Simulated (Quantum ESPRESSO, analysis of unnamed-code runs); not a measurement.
# Calculated records

## MgAl2C2 (P-3m1), nudged elastic band: Mg_i by the interstitialcy path (q = +2) (Quantum ESPRESSO)

The cell holds 91 atoms: 19 Mg, 36 Al and 36 C. Cell: a = 10.125 Å, b = 10.125 Å, c = 11.544 Å, α = 90.0°, β = 90.0°, γ = 120.0°. It derives from MgAl2C2 (space group P-3m1). Nearest the centre at fractional (0.667, 0.667, 0.084): Mg91 at 0.92 Å, C44 at 2.04 Å, C74 at 2.04 Å, C84 at 2.04 Å, Al42 at 2.22 Å, Al52 at 2.22 Å, Al82 at 2.22 Å, C50 at 3.23 Å. The cell carries charge +2.

| Quantity | Value |
| --- | --- |
| method | Quantum ESPRESSO plane-wave DFT, PBEsol, GBRV 1.5 PBEsol potentials; relaxation of all atoms of a defect supercell at fixed charge in a uniform background (and 1 further level or step) |
| program | Quantum ESPRESSO 7.5 |
| settings of one run | cutoff 544.228 eV, 224 bands, valence C: 4.0, Mg: 10.0, Al: 3.0 e, potential kinds C: us, Mg: us, Al: us, k points zone centre |
| cost | 3 runs, 79 min in all on 4 MPI ranks of Arm Neoverse V2, shared host (the runs of this entry) |
| notes | The cell carries charge +2 in a uniform background. The program’s warnings: negative rho. |
| barrier forward | 1.66 eV (in doubt, see below) |
| barrier backward | 1.66 eV |
| end less start | 0.00 eV |
| hop length | 2.82 Å |
| band iterations, as the log counts them | 12 |

The top of the band lies 1.66 eV above the start and 1.66 eV above the end. In at least one step between neighbouring images a covalent bond changes partner or an atom goes far. The images sample such a step coarsely, so the top may lie higher.

[Hosts, paths, dates, database ids (printed as entryN), source tags and the programs' standing remarks are cut or masked in the printed files.]
